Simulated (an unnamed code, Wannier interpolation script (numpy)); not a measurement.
**SbAs: Hall response under strain**

How sensitive is the Hall response of SbAs to the lattice?

Main program and level: unnamed code; PBE, plane waves, spinors with spin–orbit coupling; Wannier interpolation.

## (1) The structure

It takes space group R3m (No. 160, trigonal). The conventional cell has a = 4.065 Å, b = 4.065 Å, c = 11.150 Å, α = 90.00°, β = 90.00°, γ = 120.00°. Nearest to Sb lie 6 As at 2.73 to 3.30 Å. Nearest to As lie 6 Sb at 2.73 to 3.30 Å. Farther neighbours are not listed.

The cell is taken from the Materials Project. The cell comes from a database of computed structures and need not be a phase that has been made.

## (2) The state with spin–orbit coupling, the unnamed code

Without spin–orbit coupling the spin Hall conductivity of a non-magnetic crystal vanishes, so the run uses two-component states. It also sets the energy scale for the windows of the Wannier step. A path through the zone is solved too, as a test for the model.

The input, input.yaml:

```yaml
crystal:
  lattice:
    - [2.0327141219, 1.1735880455, 3.7165943]
    - [-2.0327141219, 1.1735880455, 3.7165943]
    - [0.0, -2.3471760909, 3.7165943]
  atoms:
    - { symbol: Sb, position: [0.22909841, 0.22909841, 0.22909841] }
    - { symbol: As, position: [0.77089959, 0.77089959, 0.77089959] }
kpoints:
  mp_grid: { grid: [6, 6, 6] }
  band_path:
    path:
      - [0.0, 0.0, 0.0]
      - [-0.5, -0.5, -0.5]
      - [-0.2331403558, -0.7668596442, -0.5]
      - [0.2331403558, -0.5, -0.2331403558]
      - [0.0, -0.5, 0.0]
      - [0.0, 0.0, 0.0]
    npoints: 15
scf:
  occupations: { method: fermi_dirac, width: 0.05 }
  n_extra_bands: 8
  max_iter: 120
hamiltonian:
  xc: pbe
magnetization:
  noncollinear: true
  spin_orbit: true
output:
  write_bands: true
  eigenvalues: true
checkpoint:
  write: ck
```

Launch:

```console
> dft run input.yaml --threads 4 --pin off --max-ram 9216MiB --backend cpu --events-out ev --progress --plain --runs-dir out
```

Numbers of over 12 decimals in the logs are rounded to 6 here.

What it wrote:

```text
scf.n_extra_bands = 8 over 30 filled bands (N_el = 30.0): the run solves 38 bands
Engine: dft, x86_64-unknown-linux-gnu
Pseudopotentials: kind: paw_fr
Pseudopotential: Sb, paw_fr, valence charge 15, recommended cutoff 420 eV (normal), Sb.paw#standard-fr
Pseudopotential: As, paw_fr, valence charge 15, recommended cutoff 420 eV (normal), As.paw#standard-fr
Functional definition: PBE
[...]
k-point 0: bands = [... 26 lower, 8.0439, 8.0439, 8.2631, 8.2631, 11.6962, 11.6962, 12.6100, 12.6100, ... 4 higher]
  k-point 1: bands = [... 26 lower, 7.9422, 7.9811, 8.2974, 8.3650, 11.5704, 11.5720, 12.0631, 12.2185, ... 4 higher]
  k-point 2: bands = [... 26 lower, 7.7019, 7.7169, 8.8267, 8.9463, 10.4100, 10.5764, 11.0149, 11.0364, ... 4 higher]
  k-point 31: bands = [... 26 lower, 8.5663, 8.5663, 9.2811, 9.2811, 10.4216, 10.4216, 10.7882, 10.7882, ... 4 higher]
[key lines of the parts left out:]
SCF converged after 8 iterations
Magnetization: |M| = 0.0000 μB,  M = (+0.0000, +0.0000, +0.0000) μB
Free energy (F): -11343.211013 eV
Fermi energy:    9.844568 eV
```

Elapsed: 7 s, on 4 threads of Intel Xeon Platinum 8488C (Sapphire Rapids), shared host; peak memory 0.65 GiB; 23 s of CPU time.

This step gave:

```
Fermi energy : 9.845 eV
```

The run, held to time reversal, converged; its Fermi energy lies at 9.84 eV on this program's zero.

## (3) The Wannier set

The dense sums are done on a tight-binding model made from this coarse mesh. The frozen window covers the Fermi energy, where the model has to be best; the outer window reaches high to give the trial orbitals states to project on.

Trial orbitals: Sb 5s, Sb 5p, As 4s and As 4p (16 spinor functions). The windows are counted from the Fermi energy of the run before: outer to 11.0 eV above it, frozen to 0.8 eV.

input.yaml, the sections that differ from step 2:

```yaml
kpoints:
  mp_grid: { grid: [6, 6, 6] }
checkpoint:
  read: ck
output:
  wannier:
    kmesh: [4, 4, 4]
    projections:
      - { species: Sb, l: s, shell: 5 }
      - { species: Sb, l: p, shell: 5 }
      - { species: As, l: s, shell: 4 }
      - { species: As, l: p, shell: 4 }
    seedname: w
    disentanglement: { window: [-3.82, 20.87], frozen_window: [-3.82, 10.68] }
# crystal, scf, hamiltonian, magnetization: as in step 2
```

What it wrote:

```text
[...]
Crystal: 2 atoms, lattice volume = 53.197 Å³
Basis set: ecut = 420 eV, 1027 PW (Γ)
Bands: 38, of which v1, the nominal top of the filled ones, is band 30 counted from 1 (29 counted from 0)
Symmetry: 6 space group operations + 6 with time reversal
[...]
k-points: 32 of 216 (time reversal used)
Projection manifold: j_resolved (fully-relativistic pseudo-atomic orbitals)
[...]
k-point 0: bands = [... 26 lower, 8.0439, 8.0439, 8.2631, 8.2631, 11.6962, 11.6962, 12.6100, 12.6100, ... 4 higher]
  k-point 1: bands = [... 26 lower, 7.9422, 7.9811, 8.2974, 8.3650, 11.5704, 11.5720, 12.0630, 12.2185, ... 4 higher]
  k-point 2: bands = [... 26 lower, 7.7018, 7.7169, 8.8267, 8.9463, 10.4100, 10.5765, 11.0149, 11.0364, ... 4 higher]
  k-point 31: bands = [... 26 lower, 8.5663, 8.5663, 9.2810, 9.2810, 10.4216, 10.4216, 10.7882, 10.7882, ... 4 higher]
[key lines of the parts left out:]
SCF converged after 3 iterations
Magnetization: |M| = 0.0000 μB,  M = (+0.0000, +0.0000, +0.0000) μB
Free energy (F): -11343.211013 eV
Fermi energy:    9.844568 eV
```

Elapsed: 8.5 s, on 4 threads; peak memory 0.64 GiB.

The run wrote the overlaps, projections and energies for the next step.

## (4) Interpolation on dense meshes

Now the model is summed over the zone. Several meshes show the convergence; the finer ones use the symmetry of the state to skip equivalent points.

A script picks the subspace from the projections, lowers the spread by a short descent, and takes spin and orbital operators from the orthonormalised projections. Pairs of states closer than 0.02 eV are damped in the spin and orbital sums (the key broadening serves the optics alone). Meshes are rounded to multiples of the Wannier mesh, and the results are averaged over the point group, which imposes its zeros and equalities. The tops of the windows are set anew from the energies on the Wannier mesh. 

The input, berry.in:

```
seed = w
model = projections
fermi_energy = 9.84457
temperature = 100
threads = 4
electrons = 10
meshes = 28 28 28  64 64 64  92 92 92
reduce_mesh = true
outer_window = -3.82 18.17
frozen_window = -3.82 10.93
subspace_iterations = 15
spread_steps = 150
start = atomic
broadening = 0.1
plane = -0.5 -0.5 -0.0  1 0 0  0 1 0
plane_points = 61
node_window = 0.2
node_mesh = 14
bands_file = bands.tsv
path = 0 0 0  -0.5 -0.5 -0.5  -0.23314036 -0.76685964 -0.5  0.23314036 -0.5 -0.23314036  -0 -0.5 -0  0 0 0
check_window = 1.08
```

Launch:

```console
> python berry.py berry.in
```

What it wrote:

```text
Wannier interpolation of Berry-phase quantities

 bands 50, functions 16, k-points 64 (4 4 4), neighbours 8
 states in the outer window: 18 to 28; frozen: 10 to 14
 subspace: Omega_I = 22.5244 A^2 after 15 iterations; least singular value of the projections 5.02e-01; spread descent 82 steps; share on the trial orbitals 0.9982
 total spread 28.1957 A^2
   n      centre (A)                     spread (A^2)
   1    0.0000   -0.5543    2.9692     1.7183
   2    0.0000   -0.5543    2.9692     1.7183
   3    0.0000   -0.0433    1.8814     1.7343
   4    0.0000   -0.0433    1.8814     1.7343
   5    0.0000   -0.0742    2.6259     2.5002
   6    0.0000   -0.0742    2.6259     2.5002
[...]
sums are averaged over 12 operations of the point group (6 with time reversal)
 Fermi level of the model for 10 electrons at 100 K: 9.9157 eV (+71 meV from the typed one)

 bands on the path within 1.08 eV of the Fermi level: miss against the run's own, r.m.s. 32.8 meV, largest 160 meV (358 levels)
 model ready after 5 s

 anomalous Hall conductivity at the Fermi level (S/cm)
   mesh            T = 0: yz          zx          xy    |  T: yz          zx          xy       seconds   points summed
   28   28   28          0.0         0.0         0.0  |         0.0         0.0         0.0       3.4     21952
   64   64   64          0.0         0.0         0.0  |         0.0         0.0         0.0       4.0     26688
   92   92   92          0.0         0.0         0.0  |         0.0         0.0         0.0      10.5     73984
 mesh 28 28 28: spin Hall z:xy x:yz y:zx     581.2     231.0      80.7; orbital    -274.4    -577.2      76.1; Nernst   0.000   0.000   0.000
 mesh 64 64 64: spin Hall z:xy x:yz y:zx     563.4     291.0      86.9; orbital    -278.6    -557.6      74.2; Nernst   0.000   0.000   0.000
 mesh 92 92 92: spin Hall z:xy x:yz y:zx     584.2     285.5      88.2; orbital    -275.0    -560.8      74.3; Nernst   0.000   0.000   0.000
 largest part removed by the averaging on the shifted mesh 28 28 28 (noise of model and mesh): ahc 69, shc 80, ohc 29

 at the Fermi level, T = 100 K: states below 10.000, density of states 0.289 /eV a cell
[...]
plasma energies xx yy zz (eV):    2.531    2.531    2.401
[...]
spin Hall conductivity ((hbar/e) S/cm); rows current, columns field
   x        -8.6        0.0        0.0
             0.0        8.6      285.5
             0.0      -88.2        0.0
   y         0.0        8.6     -285.5
             8.6        0.0        0.0
            88.2        0.0        0.0
   z         0.0      584.2        0.0
          -584.2        0.0        0.0
             0.0        0.0        0.0
 orbital (atom-centred) Hall conductivity ((hbar/e) S/cm); rows current, columns field
   x       179.6        0.0        0.0
             0.0     -179.6     -560.8
             0.0      -74.3        0.0
   y         0.0     -179.6      560.8
          -179.6        0.0        0.0
            74.3        0.0        0.0
   z         0.0     -275.0        0.0
           275.0        0.0        0.0
             0.0        0.0        0.0
 Berry curvature dipole D_ab:   0.0000   1.0737   0.0000  -1.0737   0.0000   0.0000   0.0000   0.0000   0.0000

[...]
curvature map on 61 x 61 points: largest |Omega| x y z (A^2)       44.5       49.1       31.3

 touching points of neighbouring bands within 0.2 eV: 22 found (1 s; the search isn't exhaustive)
    k (fractional)              lower band  E-EF (eV)  Chern number
   0.2323   0.2323   0.3605        9       0.071 line or unresolved
   0.2226   0.3429   0.2241        9      -0.030 line or unresolved
   0.3428   0.2226   0.2241        9      -0.030 line or unresolved
  -0.2226  -0.3429  -0.2241        9      -0.030 line or unresolved
  -0.3428  -0.2225  -0.2241        9      -0.030 line or unresolved
   0.3846   0.1361   0.1362       11       0.127 line or unresolved
   0.1362   0.3846   0.1363       11       0.127 line or unresolved
   0.0921   0.0921   0.4144       11      -0.038 line or unresolved
  -0.0901  -0.4879  -0.0443       11      -0.020 line or unresolved
  -0.4880  -0.0901  -0.0443       11      -0.020 line or unresolved
  -0.0833  -0.0372  -0.4860       11      -0.034 line or unresolved
  -0.4876  -0.0391  -0.0845       11      -0.032 line or unresolved
  -0.0391  -0.4876  -0.0845       11      -0.032 line or unresolved
  -0.0372  -0.0832  -0.4860       11      -0.034 line or unresolved
   0.0391   0.4876   0.0845       11      -0.032 line or unresolved
   0.4876   0.0391   0.0845       11      -0.032 line or unresolved
   0.0833   0.0373   0.4860       11      -0.034 line or unresolved
   0.0372   0.0833   0.4860       11      -0.034 line or unresolved
   0.0901   0.4879   0.0443       11      -0.020 line or unresolved
   0.4880   0.0901   0.0443       11      -0.020 line or unresolved
   0.3837   0.1448   0.1528       10       0.137       +1
   0.1448   0.3837   0.1528       10       0.137       -1

 done after 25 s
```

Wall time 25 s (4 threads); peak memory 0.15 GiB; 86 s of CPU time.

Counting electrons on the dense mesh moves the Fermi energy by +71 meV from the typed one; the mesh and smearing of the self-consistent run and the miss of the model all enter. All sums of the script use the moved value.

The model follows the run's bands within 1.08 eV of the Fermi energy to 33 meV r.m.s. and 160 meV at worst, inside the 50 and 400 meV that were set as limits.

On the meshes from coarse to fine the spin Hall component z:xy at 100 K reads 581, 563 and 584 (hbar/e) S/cm. The last step changes it by about 4 %.

T = 100 K, mesh [92, 92, 92]; the frozen window ends at +1.1 eV, and values beyond are untested. Table of spin Hall conductivity by shift of the Fermi energy, zero at the neutral filling; values in (hbar/e) S/cm:

```
shift of the Fermi energy (eV)  z:xy  x:yz   y:zx
                         -1.50   101   100  -40.4
                         -1.35  16.3  41.3    0.1
                         -1.20  74.8  11.9   60.4
                         -1.05   102   1.7   16.2
                         -0.95   119   2.7   -5.1
                         -0.80   153  14.7  -34.9
                         -0.65   160  44.7  -43.8
                         -0.50   162   128  -17.8
                         -0.35   148   102   -4.6
                         -0.20   243   220   70.1
                         -0.05   453   242   80.8
                          0.00   584   286   88.2
                          0.05   749   320   61.1
                          0.20  1070   470    147
                          0.35   820   371  -43.2
                          0.50   577   314   -192
                          0.65   492   296   -273
                          0.80   643   332   -182
                          0.95   486   334  -77.2
                          1.05   390   347   21.1
                          1.20   176   368    138
                          1.35  -120   345    136
                          1.50  -322   303    107
```

## (5) Self-consistent run, the unnamed code

The cell is changed (axial strain +0.040, counted from the unstrained cell), and the chain is run anew.

The cell differs from the one that the last finished run ended in (a 4.396 → 4.499 Å, b 4.396 → 4.499 Å, c 4.396 → 4.499 Å, α 55.1 → 52.6°, β 55.1 → 52.6°, γ 55.1 → 52.6°).

input.yaml, the sections that differ from step 3:

```yaml
crystal:
  lattice:
    - [1.99324019, 1.15079776, 3.86525807]
    - [-1.99324019, 1.15079776, 3.86525807]
    - [0.0, -2.30159552, 3.86525807]
  atoms:
    - { symbol: Sb, position: [0.22909841, 0.22909841, 0.22909841] }
    - { symbol: As, position: [0.77089959, 0.77089959, 0.77089959] }
kpoints:
  mp_grid: { grid: [6, 6, 6] }
  band_path:
    path:
      - [0.0, 0.0, 0.0]
      - [0.5, 0.5, 0.5]
      - [0.7742384655, 0.2257615345, 0.5]
      - [0.5, -0.2257615345, 0.2257615345]
      - [0.5, 0.0, 0.0]
      - [0.0, 0.0, 0.0]
    npoints: 15
output:
  write_bands: true
  eigenvalues: true
checkpoint:
  write: ck
# scf, hamiltonian, magnetization: as in step 3
```

Launch:

```console
> dft run input.yaml --threads 4 --pin off --max-ram 9216MiB --backend cpu --events-out ev --progress --plain --runs-dir out
```

What it wrote:

```text
[...]
Crystal: 2 atoms, lattice volume = 53.197 Å³
Basis set: ecut = 420 eV, 1045 PW (Γ)
Bands: 38, of which v1, the nominal top of the filled ones, is band 30 counted from 1 (29 counted from 0)
Symmetry: 6 space group operations + 6 with time reversal
[...]
k-points: 32 of 216 (time reversal used)
Projection manifold: j_resolved (fully-relativistic pseudo-atomic orbitals)
[...]
k-point 0: bands = [... 26 lower, 8.2168, 8.2168, 8.5168, 8.5168, 11.7503, 11.7503, 12.6200, 12.6200, ... 4 higher]
  k-point 1: bands = [... 26 lower, 7.9503, 8.0823, 8.2634, 8.2728, 11.6171, 11.6205, 12.1449, 12.3055, ... 4 higher]
  k-point 2: bands = [... 26 lower, 7.7605, 7.7744, 8.7103, 8.8196, 10.3141, 10.4513, 11.0418, 11.0458, ... 4 higher]
  k-point 31: bands = [... 26 lower, 8.8053, 8.8053, 9.7059, 9.7059, 10.7397, 10.7397, 11.1217, 11.1217, ... 4 higher]
[key lines of the parts left out:]
SCF converged after 8 iterations
Magnetization: |M| = 0.0000 μB,  M = (+0.0000, +0.0000, +0.0000) μB
Free energy (F): -11343.181561 eV
Fermi energy:    9.821074 eV
```

The job ended after 6.1 s (4 threads; peak memory 0.64 GiB; 22 s of CPU time).

Numbers from this step:

- Fermi energy: 9.821 eV

The run, held to time reversal, converged; its Fermi energy lies at 9.82 eV on this program's zero.

## (6) Overlaps and projections

The Wannier step is made anew for this run.

Trial orbitals: Sb 5s, Sb 5p, As 4s and As 4p (16 spinor functions). The windows are counted from the Fermi energy of the run before: outer to 10.8 eV above it, frozen to 1.0 eV.

input.yaml, the sections that differ from step 5:

```yaml
kpoints:
  mp_grid: { grid: [6, 6, 6] }
checkpoint:
  read: ck
output:
  wannier:
    kmesh: [4, 4, 4]
    projections:
      - { species: Sb, l: s, shell: 5 }
      - { species: Sb, l: p, shell: 5 }
      - { species: As, l: s, shell: 4 }
      - { species: As, l: p, shell: 4 }
    seedname: w
    disentanglement: { window: [-3.85, 20.67], frozen_window: [-3.85, 10.82] }
# crystal, scf, hamiltonian, magnetization: as in step 5
```

What it wrote:

```text
[...]
Crystal: 2 atoms, lattice volume = 53.197 Å³
Basis set: ecut = 420 eV, 1045 PW (Γ)
Bands: 38, of which v1, the nominal top of the filled ones, is band 30 counted from 1 (29 counted from 0)
Symmetry: 6 space group operations + 6 with time reversal
[...]
k-points: 32 of 216 (time reversal used)
Projection manifold: j_resolved (fully-relativistic pseudo-atomic orbitals)
[...]
k-point 0: bands = [... 26 lower, 8.2168, 8.2168, 8.5168, 8.5168, 11.7503, 11.7503, 12.6200, 12.6200, ... 4 higher]
  k-point 1: bands = [... 26 lower, 7.9503, 8.0823, 8.2634, 8.2728, 11.6171, 11.6205, 12.1449, 12.3055, ... 4 higher]
  k-point 2: bands = [... 26 lower, 7.7604, 7.7744, 8.7103, 8.8196, 10.3141, 10.4513, 11.0418, 11.0458, ... 4 higher]
  k-point 31: bands = [... 26 lower, 8.8053, 8.8053, 9.7059, 9.7059, 10.7397, 10.7397, 11.1217, 11.1217, ... 4 higher]
[key lines of the parts left out:]
SCF converged after 3 iterations
Magnetization: |M| = 0.0000 μB,  M = (+0.0000, +0.0000, +0.0000) μB
Free energy (F): -11343.181561 eV
Fermi energy:    9.821081 eV
```

Run time: 8.6 s. Hardware: 4 threads; peak memory 0.65 GiB.

The run wrote the overlaps, projections and energies for the next step.

(Continued in part 2 of 2.)

[Logs and program files are shortened in this print: banners, set-up blocks, solver, clock and traceback lines can be left out without a mark of their own.]

[Logs are printed without paths, hosts, clocks, repeated set-up lines and the standing remarks that a program may print on its own settings, such as how far it seeks lower states.]

[Hosts, paths, dates, database ids (printed as entryN), source tags and the programs' standing remarks are cut or masked in the printed files.]

[Where a cell is said to come from a database of computed structures, the database is the Materials Project.]

[Lattice constants of own cells that a recipe calls measured were typed without a cited source.]
